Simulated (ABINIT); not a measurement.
Planning a run of ABINIT 10.8.3 on CsI (Pm-3m). The input:

```
acell 3*1.0 Angstrom
rprim 
  4.566700000000 0.000000000000 0.000000000000
  0.000000000000 4.566700000000 0.000000000000
  0.000000000000 0.000000000000 4.566700000000
ntypat 2
znucl 55 53
natom 2
typat 1 2
xred 
  0.000000000000 0.000000000000 0.000000000000
  0.500000000000 0.500000000000 0.500000000000
pp_dirpath "pseudos"
pseudos "Cs.upf, I.upf"
ecut 31
nspinor 2
iscf -2
irdden 1
kptopt 0
nkpt 26
kpt 
  0.00000000 0.00000000 0.00000000
  0.00000000 0.12500000 0.00000000
  0.00000000 0.25000000 0.00000000
  0.00000000 0.37500000 0.00000000
  0.00000000 0.50000000 0.00000000
  0.12500000 0.50000000 0.00000000
  0.25000000 0.50000000 0.00000000
  0.37500000 0.50000000 0.00000000
  0.50000000 0.50000000 0.00000000
  0.37500000 0.37500000 0.00000000
  0.25000000 0.25000000 0.00000000
  0.12500000 0.12500000 0.00000000
  0.00000000 0.00000000 0.00000000
  0.12500000 0.12500000 0.12500000
  0.25000000 0.25000000 0.25000000
  0.37500000 0.37500000 0.37500000
  0.50000000 0.50000000 0.50000000
  0.37500000 0.50000000 0.37500000
  0.25000000 0.50000000 0.25000000
  0.12500000 0.50000000 0.12500000
  0.00000000 0.50000000 0.00000000
  0.50000000 0.50000000 0.50000000
  0.50000000 0.50000000 0.37500000
  0.50000000 0.50000000 0.25000000
  0.50000000 0.50000000 0.12500000
  0.50000000 0.50000000 0.00000000
istwfk *1
nband 32
nbdbuf 6
tolwfr 1e-08
nstep 40
prtwf 0
prtvol 0
indata_prefix "in"
outdata_prefix "out"
tmpdata_prefix "tmp"
```

```sh
OMP_NUM_THREADS=1 mpirun -n 4 abinit run.abi > log
```

**Question.** Estimate wall time and host memory on 4 MPI ranks of Arm Neoverse V2, shared host.

It took 82 s; on shared hardware allow 41 s to 2.7 min. Peak host memory was 0.41 GiB.

[Paths, hosts, dates, memory and timing lines, banners, echoed tables and standing remarks are left out of the program output.]

[Logs are printed without paths, hosts, clocks, repeated set-up lines and the standing remarks that a program may print on its own settings, such as how far it seeks lower states.]

[Runs of the session that timed out or met a known fault of the program may be left out.]

[Hosts, paths, dates, database ids (printed as entryN), source tags and the programs' standing remarks are cut or masked in the printed files.]

[G0W0 gaps are taken among the corrected bands and points alone; a level outside them can change the order at an edge.]

[Where the unnamed code stands beside ABINIT at settings called matched, ABINIT's density can come from a denser mesh and the files from another edition; pairs whose starting gaps differed by over 0.03 eV were left out, so agreement reads better than it is.]
